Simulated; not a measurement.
## Preparing ZnO (P6_3mc) as a host crystal

Aim: the runs on the perfect crystal ZnO (P6_3mc) that a defect calculation needs first.

Main program and level: unnamed code; plane-wave PAW DFT, r2SCAN; single point of the host's primitive cell on a dense mesh; PAW set soft_1, in the first sound run; inputs show where later runs differ.

### Step 1. The starting structure

It takes space group P6_3mc (No. 186, hexagonal). Conventional cell: a = 3.283 Å, b = 3.283 Å, c = 5.290 Å, α = 90.00°, β = 90.00°, γ = 120.00°. Nearest to Zn lie 4 O at 2.00 to 2.01 Å. Nearest to O lie 4 Zn at 2.00 to 2.01 Å. Farther neighbours and most contacts between anions are not listed.

### Step 2. Primitive cell on a dense mesh

A dense mesh gives the host's converged energy, against which the supercell's sampling is tested.

dense/input.yaml reads:

```yaml
crystal:
  lattice:
    - [3.283418926, 0.0, 0.0]
    - [-1.641709463, 2.8435242012, 0.0]
    - [0.0, 0.0, 5.2903916281]
  atoms:
    - { symbol: Zn, position: [0.6666666667, 0.3333333333, 0.5004175159] }
    - { symbol: Zn, position: [0.3333333333, 0.6666666667, 0.0004175159] }
    - { symbol: O, position: [0.6666666667, 0.3333333333, 0.8798924841] }
    - { symbol: O, position: [0.3333333333, 0.6666666667, 0.3798924841] }
basis:
  ecutwfc: 500
  xc_grid: 2
hamiltonian:
  xc: r2scan
  pseudopotentials: { kind: paw, paw: { folder: soft_1 } }
kpoints:
  mp_grid: { grid: [10, 10, 5] }
scf:
  occupations: { method: fermi_dirac, width: 0.01 }
  max_iter: 80
```

The run is started by

```sh
$ dft run input.yaml --threads 4 --pin off --max-ram 15073MiB --backend cpu --events-out ev --progress --plain --runs-dir out
```

Numbers of over 12 decimals in the logs are rounded to 6 here.

What it wrote:

```text
Engine: dft, aarch64-unknown-linux-gnu
Pseudopotentials: kind: paw
Pseudopotential: Zn, paw, valence charge 12, recommended cutoff 500 eV (meta_gga), soft_1/Zn.paw
Pseudopotential: O, paw, valence charge 6, recommended cutoff 500 eV (meta_gga), soft_1/O.paw
Functional definition: r2SCAN
  parameter k0 = 0.174
  parameter k1 = 0.065
  parameter a1 = 4.9479
  exchange = r2scan_x(k0 = k0, k1 = k1, a1 = a1)
  correlation = r2scan_c
Crystal: 4 atoms, lattice volume = 49.394 Å³
Basis set: ecut = 500 eV, 1237 PW (Γ), exchange–correlation on 48×48×80 points (8 copies of the dense FFT grid, shifted against one another)
Bands: 22, of which v1, the nominal top of the filled ones, is band 18 counted from 1 (17 counted from 0)
Symmetry: 12 space group operations
Space group: P63mc (ITA 186), of the structure as read, at distance tolerance 3.7e-5 Å
k-points: 42 of 500 (time reversal used)
Non-local potential: Zn, projectors of the file, l = 0: 2, l = 1: 2, l = 2: 3, l = 3: 1
Non-local potential: O, projectors of the file, l = 0: 2, l = 1: 2, l = 2: 1
PAW form: soft (Blöchl's): semilocal exchange-correlation on the pseudo side does not see the compensation charge
PAW frozen core: Zn, regenerated for the run's functional (the file was generated under x = pbe(κ = 0.804, μ = 0.219515), c = pbe(β = 0.066725))
PAW frozen core: O, regenerated for the run's functional (the file was generated under x = pbe(κ = 0.804, μ = 0.219515), c = pbe(β = 0.066725))
PAW one-centre angular grid: Zn, 590 points (default); XC on 160 Gauss nodes
PAW one-centre angular grid: O, 302 points (default); XC on 160 Gauss nodes
Initial density: superposition of atomic densities (chi_scale 0.1, normalization cell, long waves kept (reshape's long-wave potential 0.00 eV rms))
Initial wavefunctions: pseudopotential atomic-orbital guess
Functional: x = r2scan, c = r2scan; τ floored in thin density (d = 2e-4 eV/Å³)
SCF iter   1: F=—  HF=-7790.826652 eV  |F-HF|=—  |Δ(HF+E_count)|=         —  Δρ=1.22e-1  dr2=3.83e0  dr2_τ=7.24e-2  ethr=3.10e-3  ⟨swp⟩=6.2  Hψ=4724  notcnv=0
preconditioner: auto → Resta (q_TF=auto, 2.588 Å⁻¹)  ε∞=5.7  [insulator: Δε(μ)=1.517 eV  Ē_g=14.573 eV  σ=0.010 eV  W_gap=1.00  n_scr=22 (ndim 8)  ℏωp=31.7 eV  f_vac=0.001  D(μ)=0.00/eV (n_scr^D=0)  ε∞_Penn≈5.7]
SCF iter   2: F=—  HF=-7789.857136 eV  |F-HF|=—  |Δ(HF+E_count)|=   9.70e-1  Δρ=2.94e-2  dr2=3.57e-1  dr2_τ=1.76e-2  ethr=3.10e-3  ⟨swp⟩=3.0  Hψ=2259  notcnv=0
SCF iter   3: F=—  HF=-7789.810448 eV  |F-HF|=—  |Δ(HF+E_count)|=   4.67e-2  Δρ=2.10e-2  dr2=1.71e-1  dr2_τ=3.95e-3  ethr=9.90e-4  ⟨swp⟩=2.0  Hψ=2100  notcnv=0
SCF iter   4: F=—  HF=-7789.812637 eV  |F-HF|=—  |Δ(HF+E_count)|=   2.19e-3  Δρ=7.99e-3  dr2=1.48e-2  dr2_τ=6.18e-4  ethr=4.75e-4  ⟨swp⟩=2.6  Hψ=1800  notcnv=0
SCF iter   5: F=—  HF=-7789.823829 eV  |F-HF|=—  |Δ(HF+E_count)|=   1.12e-2  Δρ=3.42e-3  dr2=5.43e-3  dr2_τ=3.22e-4  ethr=4.12e-5  ⟨swp⟩=2.8  Hψ=2155  notcnv=0
SCF iter   6: F=—  HF=-7789.822369 eV  |F-HF|=—  |Δ(HF+E_count)|=   1.46e-3  Δρ=1.41e-3  dr2=5.12e-4  dr2_τ=5.84e-6  ethr=1.51e-5  ⟨swp⟩=2.6  Hψ=1828  notcnv=0
SCF iter   7: F=—  HF=-7789.822567 eV  |F-HF|=—  |Δ(HF+E_count)|=   1.98e-4  Δρ=4.74e-4  dr2=6.82e-5  dr2_τ=2.41e-6  ethr=1.42e-6  ⟨swp⟩=2.0  Hψ=1781  notcnv=0
SCF iter   8: F=—  HF=-7789.822555 eV  |F-HF|=—  |Δ(HF+E_count)|=   1.21e-5  Δρ=8.62e-5  dr2=2.50e-6  dr2_τ=2.91e-8  ethr=1.90e-7  ⟨swp⟩=2.0  Hψ=1559  notcnv=0
SCF iter   9: F=-7789.822555 eV  HF=-7789.822555 eV  |F-HF|=3.97e-9  |Δ(HF+E_count)|=   9.54e-8  Δρ=1.15e-5  dr2=3.90e-8  dr2_τ=1.55e-9  ethr=2.78e-10  ⟨swp⟩=1.3  Hψ=2784  notcnv=0
SCF 1 converged in 9 iterations: F = -7789.822555 eV  dr2 = 3.90e-8
  greatest PAW one-centre occupation: 0.987 electrons in one spin orbital (limit 2), on the Zn atom at site 1 (counted from 0), in its partial waves of l = 2
SCF converged after 9 iterations
Free energy (F): -7789.822555 eV
Harris-Foulkes:  -7789.822555 eV  (|F-HF|=3.97e-9)
Internal energy: -7789.822555 eV  (E = F + TS)
E sigma→0 (E₀):  -7789.822555 eV
Fermi energy:    6.846713 eV
--- Per-component energies (eV) ---
  E_band       = 29.347668
  E_kinetic    = 627.021826
  E_local      = -4513.019567  (includes V_loc(G=0)·N_el)
  E_nonlocal   = 1767.218088
  E_hartree    = 1701.776849
  E_xc         = -279.293877
  E_vxc        = -303.452272  (∫ρ·V_xc dr)
  E_paw        = -4166.685267  (= ΣΔE_a)
  E_vpaw       = -969.918405  (= ΣTr[D̂ρ^β])
  E_aug_tail   = 0.000664  (compensation charges beyond the density's cutoff)
  E_vtau       = 17.936140  (kinetic-family band-sum trace: ∫τ·v_τ [+ j·A + Jᵃ·Aᵃ] dr)
  E_ewald      = -2926.412154
  E_core_change = -0.429116  (= ΣΔE_core)
  E_smearing   = -0.000000  (= −TS)
  E_closure    = -0.000000  (closes the sum)
  Σ components = -7789.822555   (vs F -7789.822555, Δ=0.00e0)
```

Elapsed: 2.4 s, on 4 threads of Arm Neoverse V2, shared host; peak memory 0.39 GiB.

In the SCF lines HF is the Harris–Foulkes energy and dr2 the Hartree energy of the density residual, in eV; the loop may stop once dr2 is under the threshold and the program's other checks hold. Hψ counts applications of the Hamiltonian.

### Step 3. Self-consistent run

This step: plane-wave PAW DFT, r2SCAN; single point of the defect-free supercell, a test of its k-points; PAW set soft_1.

System of this step: ZnO (P6_3mc). The cell holds 72 atoms: 36 Zn and 36 O. Cell: a = 9.850 Å, b = 9.850 Å, c = 10.581 Å, α = 90.0°, β = 90.0°, γ = 120.0°.

pristine.sampling/input.yaml reads:

```yaml
crystal:
  lattice:
    - [9.8502567781, 0.0, 0.0]
    - [-4.9251283891, 8.5305726037, 0.0]
    - [0.0, 0.0, 10.5807832562]
  atoms:
    - { symbol: Zn, position: [0.2222222222, 0.1111111111, 0.250208758] }
    - { symbol: Zn, position: [0.1111111111, 0.2222222222, 0.000208758] }
    - { symbol: O, position: [0.2222222222, 0.1111111111, 0.439946242] }
    - { symbol: O, position: [0.1111111111, 0.2222222222, 0.189946242] }
    - { symbol: Zn, position: [0.2222222222, 0.1111111111, 0.750208758] }
    - { symbol: Zn, position: [0.1111111111, 0.2222222222, 0.500208758] }
    - { symbol: O, position: [0.2222222222, 0.1111111111, 0.939946242] }
    - { symbol: O, position: [0.1111111111, 0.2222222222, 0.689946242] }
    - { symbol: Zn, position: [0.2222222222, 0.4444444444, 0.250208758] }
    - { symbol: Zn, position: [0.1111111111, 0.5555555556, 0.000208758] }
    - { symbol: O, position: [0.2222222222, 0.4444444444, 0.439946242] }
    - { symbol: O, position: [0.1111111111, 0.5555555556, 0.189946242] }
    - { symbol: Zn, position: [0.2222222222, 0.4444444444, 0.750208758] }
    - { symbol: Zn, position: [0.1111111111, 0.5555555556, 0.500208758] }
    - { symbol: O, position: [0.2222222222, 0.4444444444, 0.939946242] }
    - { symbol: O, position: [0.1111111111, 0.5555555556, 0.689946242] }
    - { symbol: Zn, position: [0.2222222222, 0.7777777778, 0.250208758] }
    - { symbol: Zn, position: [0.1111111111, 0.8888888889, 0.000208758] }
    - { symbol: O, position: [0.2222222222, 0.7777777778, 0.439946242] }
    - { symbol: O, position: [0.1111111111, 0.8888888889, 0.189946242] }
    - { symbol: Zn, position: [0.2222222222, 0.7777777778, 0.750208758] }
    - { symbol: Zn, position: [0.1111111111, 0.8888888889, 0.500208758] }
    - { symbol: O, position: [0.2222222222, 0.7777777778, 0.939946242] }
    - { symbol: O, position: [0.1111111111, 0.8888888889, 0.689946242] }
    - { symbol: Zn, position: [0.5555555556, 0.1111111111, 0.250208758] }
    - { symbol: Zn, position: [0.4444444444, 0.2222222222, 0.000208758] }
    - { symbol: O, position: [0.5555555556, 0.1111111111, 0.439946242] }
    - { symbol: O, position: [0.4444444444, 0.2222222222, 0.189946242] }
    - { symbol: Zn, position: [0.5555555556, 0.1111111111, 0.750208758] }
    - { symbol: Zn, position: [0.4444444444, 0.2222222222, 0.500208758] }
    - { symbol: O, position: [0.5555555556, 0.1111111111, 0.939946242] }
    - { symbol: O, position: [0.4444444444, 0.2222222222, 0.689946242] }
    - { symbol: Zn, position: [0.5555555556, 0.4444444444, 0.250208758] }
    - { symbol: Zn, position: [0.4444444444, 0.5555555556, 0.000208758] }
    - { symbol: O, position: [0.5555555556, 0.4444444444, 0.439946242] }
    - { symbol: O, position: [0.4444444444, 0.5555555556, 0.189946242] }
    - { symbol: Zn, position: [0.5555555556, 0.4444444444, 0.750208758] }
    - { symbol: Zn, position: [0.4444444444, 0.5555555556, 0.500208758] }
    - { symbol: O, position: [0.5555555556, 0.4444444444, 0.939946242] }
    - { symbol: O, position: [0.4444444444, 0.5555555556, 0.689946242] }
    - { symbol: Zn, position: [0.5555555556, 0.7777777778, 0.250208758] }
    - { symbol: Zn, position: [0.4444444444, 0.8888888889, 0.000208758] }
    - { symbol: O, position: [0.5555555556, 0.7777777778, 0.439946242] }
    - { symbol: O, position: [0.4444444444, 0.8888888889, 0.189946242] }
    - { symbol: Zn, position: [0.5555555556, 0.7777777778, 0.750208758] }
    - { symbol: Zn, position: [0.4444444444, 0.8888888889, 0.500208758] }
    - { symbol: O, position: [0.5555555556, 0.7777777778, 0.939946242] }
    - { symbol: O, position: [0.4444444444, 0.8888888889, 0.689946242] }
    - { symbol: Zn, position: [0.8888888889, 0.1111111111, 0.250208758] }
    - { symbol: Zn, position: [0.7777777778, 0.2222222222, 0.000208758] }
    - { symbol: O, position: [0.8888888889, 0.1111111111, 0.439946242] }
    - { symbol: O, position: [0.7777777778, 0.2222222222, 0.189946242] }
    - { symbol: Zn, position: [0.8888888889, 0.1111111111, 0.750208758] }
    - { symbol: Zn, position: [0.7777777778, 0.2222222222, 0.500208758] }
    - { symbol: O, position: [0.8888888889, 0.1111111111, 0.939946242] }
    - { symbol: O, position: [0.7777777778, 0.2222222222, 0.689946242] }
    - { symbol: Zn, position: [0.8888888889, 0.4444444444, 0.250208758] }
    - { symbol: Zn, position: [0.7777777778, 0.5555555556, 0.000208758] }
    - { symbol: O, position: [0.8888888889, 0.4444444444, 0.439946242] }
    - { symbol: O, position: [0.7777777778, 0.5555555556, 0.189946242] }
    - { symbol: Zn, position: [0.8888888889, 0.4444444444, 0.750208758] }
    - { symbol: Zn, position: [0.7777777778, 0.5555555556, 0.500208758] }
    - { symbol: O, position: [0.8888888889, 0.4444444444, 0.939946242] }
    - { symbol: O, position: [0.7777777778, 0.5555555556, 0.689946242] }
    - { symbol: Zn, position: [0.8888888889, 0.7777777778, 0.250208758] }
    - { symbol: Zn, position: [0.7777777778, 0.8888888889, 0.000208758] }
    - { symbol: O, position: [0.8888888889, 0.7777777778, 0.439946242] }
    - { symbol: O, position: [0.7777777778, 0.8888888889, 0.189946242] }
    - { symbol: Zn, position: [0.8888888889, 0.7777777778, 0.750208758] }
    - { symbol: Zn, position: [0.7777777778, 0.8888888889, 0.500208758] }
    - { symbol: O, position: [0.8888888889, 0.7777777778, 0.939946242] }
    - { symbol: O, position: [0.7777777778, 0.8888888889, 0.689946242] }
basis:
  ecutwfc: 500
  xc_grid: 2
hamiltonian:
  xc: r2scan
  pseudopotentials: { kind: paw, paw: { folder: soft_1 } }
kpoints:
  mp_grid: { grid: [1, 1, 1], shift: [0.25, 0.25, 0.25] }
scf:
  occupations: { method: fermi_dirac, width: 0.01 }
  max_iter: 80
```

What it wrote:

```text
[...]
Crystal: 72 atoms, lattice volume = 889.086 Å³
Basis set: ecut = 500 eV, 22617 PW (Γ), exchange–correlation on 144×144×160 points (8 copies of the dense FFT grid, shifted against one another)
Bands: 396, of which v1, the nominal top of the filled ones, is band 324 counted from 1 (323 counted from 0)
Symmetry: 36 space group operations
k-points: 1
[...]
SCF iter   1: F=—  HF=-140235.452729 eV  |F-HF|=—  |Δ(HF+E_count)|=         —  Δρ=1.22e-1  dr2=6.90e1  dr2_τ=1.25e0  ethr=3.10e-3  ⟨swp⟩=5.0  Hψ=1563  notcnv=0  defer=44
[...]
SCF iter   3: F=—  HF=-140217.110362 eV  |F-HF|=—  |Δ(HF+E_count)|=   9.12e-1  Δρ=2.09e-2  dr2=3.06e0  dr2_τ=7.06e-2  ethr=9.95e-4  ⟨swp⟩=2.0  Hψ=726  notcnv=0  defer=45
automatic band count: iteration 3 solves 375 bands in place of 396: the levels show a gap, and the empty bands left out lie too high to hold charge; the band table lists the bands solved (type scf.n_extra_bands for more)
SCF iter   4: F=—  HF=-140217.163098 eV  |F-HF|=—  |Δ(HF+E_count)|=   5.27e-2  Δρ=8.03e-3  dr2=2.65e-1  dr2_τ=1.21e-2  ethr=4.72e-4  ⟨swp⟩=2.0  Hψ=624  notcnv=0  defer=45
[...]
SCF iter  10: F=-140217.342655 eV  HF=-140217.342655 eV  |F-HF|=4.80e-9  |Δ(HF+E_count)|=   5.98e-8  Δρ=1.83e-6  dr2=3.34e-8  dr2_τ=1.59e-9  ethr=1.37e-10  ⟨swp⟩=3.0  Hψ=705  notcnv=0
SCF 1 converged in 10 iterations: F = -140217.342655 eV  dr2 = 3.34e-8
[...]
SCF converged after 10 iterations
Free energy (F): -140217.342655 eV
[...]
Internal energy: -140217.342655 eV  (E = F + TS)
E sigma→0 (E₀):  -140217.342655 eV
Fermi energy:    7.419830 eV
[...]
```

The job ended after 27 s (4 threads; peak memory 2.5 GiB; 1.7 min of CPU time).

Numbers from this step:

* energy over dense mesh: -0.007454 eV/atom

(Continued in part 2 of 3.)

[Logs are printed without paths, hosts, clocks, repeated set-up lines and the standing remarks that a program may print on its own settings, such as how far it seeks lower states.]

[Hosts, paths, dates, database ids (printed as entryN), source tags and the programs' standing remarks are cut or masked in the printed files.]

[Runs of the host that timed out are not shown.]

[For some hosts the program warned that the k-mesh of the response run may be too coarse for force constants and the static dielectric constant; such warnings are not always shown.]

[The program warned that the k-mesh of a response run behind this text may be too coarse: force constants, and the static dielectric constant and all else formed from them, are not shown converged.]
